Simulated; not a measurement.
Quasiparticle gap of WO3 (P4/nmm). It takes space group P4/nmm (No. 129, tetragonal). Conventional cell: a = 5.303 Å, b = 5.303 Å, c = 3.935 Å, α = 90.00°, β = 90.00°, γ = 90.00°. W has 6 O at 1.73 to 2.21 Å nearest. Nearest to O lie 2 W at 1.89 Å. O has 2 W at 1.73 to 2.21 Å nearest. Farther neighbours and most contacts between anions are not listed. The calculation used G0W0 on HSE06, plane waves, PAW (and 1 further level or step), with cutoff 420 eV, 4×4×4 k-mesh, default PAW, empty bands 993, screening cutoff 250 eV, screening contour deformation, QP bands (v2, c2) in one of its runs. The HSE06 gap over mesh and listed points is 1.749 eV, from k = (0.000, 0.000, 0.500) to k = Γ, the G0W0@HSE06 gap over 10 of 18 irreducible mesh points is 1.872 eV, from k = (0.000, 0.000, -0.500) to k = Γ and the GW settings are 4×4×4 mesh, 993 empty bands, screening to 250 eV. The known limits are finite bands, screening cutoff and k mesh; no spin-orbit coupling in G0W0. It took 2 runs, 4.8 min in all on 1 × NVIDIA H100 80GB HBM3 (shared by 3 runs) with 3 threads of AMD EPYC 7R13 (Zen 3), shared host (the runs of this entry). Over 10 of 18 irreducible mesh points the G0W0 gap is 1.872 eV, from k = (0.000, 0.000, -0.500) to k = Γ. The HSE06 gap of this run on the mesh is 1.749 eV. The two states that bound the G0W0 gap lie that far apart at the start, so the correction of the gap is 1.872 − 1.749 = +0.123 eV. The valence state moves by 5.242 − 5.151 = +0.091 eV and the conduction state by 7.115 − 6.900 = +0.215 eV, on the run's own scale; how far single levels stand from their limit in bands is not shown. The database entry behind the starting cell lists a temperature of 1200 K. In doubt: masses and optical values from hybrid runs of this build are listed as unsure (in some of the runs), which bears on the screening that GW takes from such a start. The cell and positions come from the Crystallography Open Database and are kept as given unless a step says otherwise. Limits: no spin-orbit coupling.

```xyz
8
Lattice="5.3031 0.0000 0.0000 0.0000 5.3031 0.0000 0.0000 0.0000 3.9348" Properties=species:S:1:pos:R:3 pbc="T T T"
W     2.6515    0.0000    3.6735
W     0.0000    2.6515    0.2613
O     1.3258    3.9773    0.0000
O     3.9773    3.9773    0.0000
O     3.9773    1.3258    0.0000
O     1.3258    1.3258    0.0000
O     2.6515    0.0000    1.9438
O     0.0000    2.6515    1.9910
```

[Paths, hosts, dates, memory and timing lines, banners, echoed tables and standing remarks are left out of the program output.]

[Logs are printed without paths, hosts, clocks, repeated set-up lines and the standing remarks that a program may print on its own settings, such as how far it seeks lower states.]

[Runs of the session that timed out or met a known fault of the program may be left out.]

[Cells called generated may have been cut or substituted from an entry of the Crystallography Open Database or the Materials Project.]

[Hosts, paths, dates, database ids (printed as entryN), source tags and the programs' standing remarks are cut or masked in the printed files.]
